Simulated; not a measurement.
**Ba_Al in Al2O3 (R-3c): charge-transition levels and formation energies**

Charge states of Ba_Al in Al2O3 (R-3c), set against the band edges. Model: a cell of 80 host atoms with 1 Al taken out and 1 Ba put in.

Main program and level: unnamed code; place-levels on PBEsol runs: charge-transition levels and formation energies with image-charge correction and potential alignment at the atomic sites; PAW set soft_1.

The experiments to compare with:

For Al2O3, alpha (corundum) (high-purity reference sample), “Multi-petahertz electron interference in Cr:Al2O3 solid-state material” (2018, pmc:5906618) quotes earlier work: band gap (optical band gap of host from absorption) 8.7 eV [literature value quoted for a high-purity sample; optical absorption edge, temperature …].

Report form: the programs' logs are mostly left out.

### Step 1. The structure

The cell holds 80 atoms: 31 Al, 1 Ba and 48 O. Its edges and angles: a = 10.278 Å, b = 10.278 Å, c = 10.278 Å, α = 55.3°, β = 55.3°, γ = 55.3°. It derives from Al2O3 (space group R-3c). Nearest the centre at fractional (0.426, 0.426, 0.426): Ba2 at 0.00 Å, O49 at 1.86 Å, O20 at 1.86 Å, O26 at 1.86 Å, O47 at 1.97 Å, O25 at 1.97 Å, O18 at 1.97 Å, Al1 at 2.66 Å.

The host's dielectric constants go in as inputs: (3.29, 3.29, 3.26) for the electrons alone, (9.66, 9.66, 11.75) with the ions, from a response run on this crystal (DFPT, PBEsol) at that run's own cell.

The cell's shortest repeat is 9.5 Å.

### Step 2. What was run first

Levels follow from differences of total energies between charge states, each relaxed by itself.

Each atom starts 0.05 Å or so off its site in a random direction: a symmetric start keeps its symmetry, and would miss off-centre moves and Jahn–Teller distortions. Forces are taken at one point at (¼, ¼, ¼). The cell holds 1 electron more than the neutral one, with a uniform background that keeps it neutral on the whole.

The sampling was tested on the host first: at the k-points planned (1x1x1 shifted 0.25 0.25 0.25) its energy lies 0.004 eV an atom from the dense-mesh value, under the bound of 0.02 eV set for this test; that bounds the host's error, not the defect's.

One state's input; the others differ in charge, spin, start and seed, and in occupations where the table says so.

qm1.relax/input.yaml reads:

```yaml
crystal:
  lattice:
    - [4.77330533, 2.75586912, 8.67524507]
    - [-4.77330533, 2.75586912, 8.67524507]
    - [0.0, -5.51173823, 8.67524507]
  atoms:
    - { symbol: Al, position: [0.3239766, 0.3239766, 0.3239766] }
    - { symbol: Ba, position: [0.4260234, 0.4260234, 0.4260234] }
[... 8 atom lines left out ...]
    - { symbol: Al, position: [0.3239766, 0.3239766, 0.8239766] }
[... 4 atom lines left out ...]
    - { symbol: O, position: [0.47208415, 0.125, 0.77791585] }
[... 1 atom line left out ...]
    - { symbol: O, position: [0.375, 0.22208415, 0.52791585] }
[... 1 atom line left out ...]
    - { symbol: O, position: [0.27791585, 0.47208415, 0.625] }
    - { symbol: Al, position: [0.3239766, 0.8239766, 0.3239766] }
[... 3 atom lines left out ...]
    - { symbol: O, position: [0.22208415, 0.52791585, 0.375] }
    - { symbol: O, position: [0.47208415, 0.625, 0.27791585] }
[... 2 atom lines left out ...]
    - { symbol: O, position: [0.125, 0.77791585, 0.47208415] }
[... 3 atom lines left out ...]
    - { symbol: Al, position: [0.0739766, 0.5739766, 0.5739766] }
[... 4 atom lines left out ...]
    - { symbol: O, position: [0.375, 0.72208415, 0.52791585] }
[... 2 atom lines left out ...]
    - { symbol: Al, position: [0.8239766, 0.3239766, 0.3239766] }
[... 5 atom lines left out ...]
    - { symbol: O, position: [0.52791585, 0.375, 0.22208415] }
[... 1 atom line left out ...]
    - { symbol: O, position: [0.625, 0.27791585, 0.47208415] }
    - { symbol: O, position: [0.77791585, 0.47208415, 0.125] }
[... 2 atom lines left out ...]
    - { symbol: Al, position: [0.5739766, 0.0739766, 0.5739766] }
[... 3 atom lines left out ...]
    - { symbol: O, position: [0.52791585, 0.375, 0.72208415] }
[... 5 atom lines left out ...]
    - { symbol: Al, position: [0.5739766, 0.5739766, 0.0739766] }
[... 1 atom line left out ...]
    - { symbol: O, position: [0.72208415, 0.52791585, 0.375] }
[... 14 atom lines left out ...]
    - { symbol: O, position: [0.77791585, 0.97208415, 0.625] }
  host:
    repeats: [2, 2, 2]
    atoms:
      - { symbol: Al, position: [0.6479532, 0.6479532, 0.6479532] }
      - { symbol: Al, position: [0.8520468, 0.8520468, 0.8520468] }
      # ... 8 more atoms of the perfect host
total_charge: -1
basis:
  ecutwfc: 420
  xc_grid: 2
hamiltonian:
  xc: pbesol
  pseudopotentials: { kind: paw, paw: { folder: soft_1 }, xc_functional: pbe }
kpoints:
  mp_grid: { grid: [1, 1, 1], shift: [0.25, 0.25, 0.25] }
scf:
  occupations: { method: fixed }
  max_iter: 100
output:
  forces: true
  charged_corrections:
    epsilon: [3.29, 3.29, 3.26]
    static_epsilon: [9.66, 9.66, 11.75]
    defect_position: [0.426023, 0.426023, 0.426023]
relax:
  f_tol: 0.02
  max_steps: 80
  random_displacement: { amplitude: 0.05, seed: 5198 }
checkpoint:
  write: "../qm1.relax.run"
  compress: false
  write_wavefunctions: true
  write_every: 100000
```

On the command line:

```console
$ dft run input.yaml --threads 4 --pin off --max-ram 7536MiB --backend cpu --events-out ev --progress --plain --runs-dir out
```

Defect states can disperse in a cell of this size, so the energy is taken again at a 2×2×2 shifted mesh, on the relaxed structure.

The run of this state that the levels use, under PBEsol:

qm1.point/input.yaml reads:

```yaml
crystal:
  checkpoint: "../qm1.relax.run"
  host: checkpoint
total_charge: -1
basis:
  ecutwfc: 420
  xc_grid: 2
hamiltonian:
  xc: pbesol
  pseudopotentials: { kind: paw, paw: { folder: soft_1 }, xc_functional: pbe }
kpoints:
  mp_grid: { grid: [2, 2, 2], shift: [0.5, 0.5, 0.5] }
scf:
  occupations: { method: fermi_dirac, width: 0.01 }
  max_iter: 100
output:
  forces: true
  eigenvalues: true
  charged_corrections:
    epsilon: [3.29, 3.29, 3.26]
    static_epsilon: [9.66, 9.66, 11.75]
    defect_position: [0.426023, 0.426023, 0.426023]
  eigenstates: { localisation: true }
  populations: true
  band_densities: [{ bands: [v1, v1] }, { bands: [c1, c1] }]
  write_density: true
  write_potential: true
  volumetric_format: npy
checkpoint:
  read: "../qm1.relax.run"
  write: "../qm1.point.run"
  compress: false
  write_wavefunctions: false
  write_every: 100000
```

Relaxations under PBEsol at one point at (¼, ¼, ¼); times on 4 threads of Arm Neoverse V2, shared host:

```tsv
charge	moment (μB)	occupations	outcome	steps	largest displacement against the far atoms (Å)	time
−1	0	fixed	converged	7	0.60	53 s
0	1	fixed	converged	12	0.59	3.7 min
+1	0	fixed	converged	12	0.58	2 min
+1	2	fixed	converged	8	0.56	2.5 min
```

Single points under PBEsol at a 2×2×2 shifted mesh; times on 4 threads of Arm Neoverse V2, shared host:

```tsv
charge	moment (μB)	occupations	outcome	time
−1	0	fermi-dirac	converged	34 s
0	1	fermi-dirac	converged	2.6 min
+1	0	fermi-dirac	converged	60 s
+1	2	fermi-dirac	converged	2.5 min
```

Distances (Å) from Ba2 to the nearest atoms after relaxation with PBEsol:

```tsv
charge	moment (μB)	1.	2.	3.	4.	5.	6.
−1	0	O 2.21	O 2.21	O 2.21	O 2.58	O 2.58	O 2.58
0	1	O 2.16	O 2.21	O 2.21	O 2.53	O 2.54	O 2.57
+1	0	O 2.11	O 2.20	O 2.20	O 2.50	O 2.50	O 2.55
+1	2	O 2.19	O 2.19	O 2.19	O 2.52	O 2.52	O 2.52
```

### Step 3. Levels against the band edges, PBEsol

A charged cell interacts with its images and the background, and its potential has another zero than the host's. place-levels removes the first by a point-charge model, screened by the static dielectric constant since the ions have relaxed around the charge, and the second by comparing potentials at atoms far from the defect.

The host is a run of the defect-free crystal in the same cutoffs, grids and k-points, so that basis and sampling errors cancel in part in the differences. The host is run in a cell of 10 atoms on a matching mesh. Its band edges are searched through the zone by a band path, so the gap is smaller than, or equal to, that on the mesh. Chemical potentials are energies per atom of Al (fcc) and Ba (bcc), run with the same functional and cutoff.

levels.point.yaml reads:

```yaml
host:
  run: host.point.run
states: [qm1.point.run, q0_M1.point.run, qp1.point.run, qp1_M2.point.run]
geometry_from:
  qm1.point.run: qm1.relax.run
  q0_M1.point.run: q0_M1.relax.run
  qp1.point.run: qp1.relax.run
  qp1_M2.point.run: qp1_M2.relax.run
  host.point.run: host.relax.run
chemical_potentials:
  Al:
    energy: -524.554572
    dataset: <sha256 of the dataset>
  Ba:
    energy: -5862.758863
    dataset: "<sha256 of the dataset>"
epsilon: [3.29, 3.29, 3.26]
static_epsilon: [9.66, 9.66, 11.75]
vertical:
  - { from: qm1.point.run, to: qm1.point_neutral.run }
  - { from: qp1.point.run, to: qp1.point_neutral.run }
  - { from: qp1_M2.point.run, to: qp1_M2.point_neutral.run }
```

On the command line:

```console
$ dft place-levels levels.point.yaml -- --threads 4 --pin off --max-ram 7536MiB
```

Elapsed: 0.41 s, on 4 threads of Arm Neoverse V2, shared host.

Levels between the charges placed, in eV above the valence top:

```tsv
	gap (eV)	(+1/0)	(0/−1)
PBEsol	6.04	0.73	1.46
```

Corrections by state:

```tsv
charge	moment (μB)	image terms and alignment (eV)	band filling (eV)	ε used	over the lowest of its charge, as the program ranks them, band filling apart (eV)
+1	2.0	0.570	-	principal values (9.66, 9.66, 11.75)	0.000
0	1.0	0.000	-	-	0.000
−1	0.0	-0.148	-	principal values (9.66, 9.66, 11.75)	0.000
+1	0.0	0.570	-	principal values (9.66, 9.66, 11.75)	0.163
```

The charged structures listed were also run neutral, and place-levels reads from each pair, by the potential or the spins, how wide the charge is by which they differ; that can be the carrier of either run.

```tsv
charge	rms radius (Å)	spread where it is widest against the cell (Å)	wide from (Å)	reading
+1	3.2	1.85	1.36	wide
−1	3.3	1.88	1.36	wide
```

The neutral runs of these pairs need not share the spin of the lowest neutral state, and very wide values only mean spread over the cell.

From the program's caveats on the states, each cut to its opening words:

- charge +1 (2 μB), −1: it parts from the run at its places by a charge that spreads by about 1.9 Å along one vector (1.4 Å or more is wide), by its potential at epsilon [3.29, 3.29, [...]
- charge +1 (2 μB): its alignment with the host at atomic sites is doubtful: the mean over the far sites moves by -0.1047 eV from their farther parts to their nearer, more than [...]
- charge +1 (2 μB), 0 (1 μB), −1: its displacements don't fall off away from the defect: farther atoms stand 0.026 Å off the host's places
- charge 0 (1 μB): its alignment with the host at atomic sites is doubtful: the mean over the far sites moves by -0.1202 eV from their farther parts to their nearer, more than [...]
- charge −1: its alignment with the host at atomic sites is doubtful: the mean over the far sites moves by -0.1341 eV from their farther parts to their nearer, more than [...]
- charge +1: it parts from the run at its places by a charge that spreads by about 2 Å along one vector (1.4 Å or more is wide), by its potential at epsilon [3.29, 3.29, [...]
- charge +1: its alignment with the host at atomic sites is doubtful: the mean over the far sites moves by -0.1029 eV from their farther parts to their nearer, more than [...]
- charge +1: its displacements don't fall off away from the defect: farther atoms stand 0.024 Å off the host's places

The host's formation energy from the elements is -3.093 eV per atom; it sets how far the chemical potentials can move.

Limit set by the element alone; other compounds of these elements are not counted. Chemical potentials from the elements' reference states: Al 0.00 eV, O -5.15 eV, Ba 0.00 eV. Formation energies (Al-rich), with the Fermi level at the valence top and at the conduction bottom (gap 6.04 eV):

```tsv
charge	at valence top (eV)	at conduction bottom (eV)	correction included (eV)
+1	7.69	13.73	0.57
0	8.42	8.42	0.00
−1	9.88	3.84	-0.15
```

Fermi level (eV), lowest formation energy (eV) and a bar from the least value:
```
     0.00       7.69 #########################
     0.55       8.24 #############################
     1.10       8.42 ##############################
     1.65       8.23 #############################
     2.19       7.68 #########################
     2.74       7.13 ######################
     3.30       6.58 ##################
     3.84       6.03 ##############
     4.39       5.48 ###########
     4.94       4.94 #######
     5.49       4.39 ####
     6.04       3.84
```

Limit set by the element alone; other compounds of these elements are not counted. Chemical potentials from the elements' reference states: O 0.00 eV, Al -7.73 eV, Ba 0.00 eV. Formation energies (O-rich), with the Fermi level at the valence top and at the conduction bottom (gap 6.04 eV):

```tsv
charge	at valence top (eV)	at conduction bottom (eV)	correction included (eV)
+1	-0.04	6.00	0.57
0	0.68	0.68	0.00
−1	2.14	-3.89	-0.15
```

Fermi level (eV), lowest formation energy (eV) and a bar from the least value:
```
     0.00      -0.04 #########################
     0.55       0.51 #############################
     1.10       0.68 ##############################
     1.65       0.50 #############################
     2.19      -0.05 #########################
     2.74      -0.60 ######################
     3.30      -1.15 ##################
     3.84      -1.70 ##############
     4.39      -2.25 ###########
     4.94      -2.80 #######
     5.49      -3.35 ####
     6.04      -3.89
```

### Step 4. The same at the relaxations' own k-points

The relaxations' own energies give the levels at their sampling, for comparison.

levels.relax_mesh.yaml reads:

```yaml
host:
  run: host.relax.run
states: [qm1.relax.run, q0_M1.relax.run, qp1.relax.run, qp1_M2.relax.run]
chemical_potentials:
  Al:
    energy: -524.554572
    dataset: <sha256 of the dataset>
  Ba:
    energy: -5862.758863
    dataset: "<sha256 of the dataset>"
```

On the command line:

```console
$ dft place-levels levels.relax_mesh.yaml -- --threads 4 --pin off --max-ram 7536MiB
```

Elapsed: 0.12 s, on 4 threads.

Levels between neighbouring charges, in eV above the valence top:

```tsv
	gap (eV)	(+1/0)	(0/−1)
one point at (¼, ¼, ¼)	6.04	0.86	1.57
a 2×2×2 shifted mesh	6.04	0.73	1.46
```

Going from one point at (¼, ¼, ¼) to a 2×2×2 shifted mesh moves the levels that carry no band-filling term by up to 0.14 eV and formation energies against the elements by up to 0.27 eV.

### Step 5. Results

* gap of the host: 6.04 eV (PBEsol)
* level (plus 1/0): 0.73 eV above the valence top
* level (0/minus 1): 1.46 eV above the valence top
* lowest of the charges placed, just above the valence top (0.02 eV): +1
* lowest of the charges placed, just below the conduction bottom (0.02 eV): −1
* lowest formation energy at mid-gap of the charges run, Al-rich: 6.86 eV
* lowest formation energy at mid-gap of the charges run, O-rich: -0.87 eV

Of the charges placed (−1, 0 and +1), the lowest changes at 0.73 eV (+1/0) and 1.46 eV (0/−1) above the valence top, in a gap of 6.04 eV. Charges above +1 and below −1 were not placed, so these runs say nothing of levels that involve them. States placed: +1 at 2 μB and 0 μB; 0 at 1 μB; −1 at 0 μB. Other spin states or structures, where not listed, weren't placed. Ba is taken at its element; compounds, which aren't counted here, bound the chemical potentials and would shift these formation energies. Going from one point at (¼, ¼, ¼) to a 2×2×2 shifted mesh moves the levels that carry no band-filling term by up to 0.14 eV and formation energies against the elements by up to 0.27 eV. The program doubts the alignment of potentials for at least one state, a sign that the cell is small. Limits: PBEsol makes the gap too small and tends to spread out bound carriers; where a gas molecule sets a chemical potential or the host's formation energy, its binding is uncorrected; spin–orbit coupling, which can matter with heavy atoms, is left out; force components of up to 0.25 eV/Å remain in a run at the final settings.

Comparison with the measured values:

| quantity | measured | PBEsol |
| --- | --- | --- |
| band gap (least gap of the host; the measured gap is an optical one, which needn't be the least gap) (eV) | 8.7 | 6.04 (-2.66 eV) |

Measured values from pmc:5906618 (2018).

Verdict: The band gap is off by -2.66 eV: a clear miss. Local and semilocal functionals usually give gaps below the measured ones. An optical gap can lie under the band gap by the exciton's binding. Zero-point and thermal motion shift the measured gap.

[Logs are printed without paths, hosts, clocks, repeated set-up lines and the standing remarks that a program may print on its own settings, such as how far it seeks lower states.]

[Hosts, paths, dates, database ids (printed as entryN), source tags and the programs' standing remarks are cut or masked in the printed files.]

[Where a table of states has a column of steps, it counts the stored structures, which are thinned; the runs took as many ionic steps or more.]

[A defect's name tells the site on which it was built; relaxed atoms can leave that site.]

[For some hosts the program warned that the k-mesh of the response run may be too coarse for force constants and the static dielectric constant; such warnings are not shown here.]
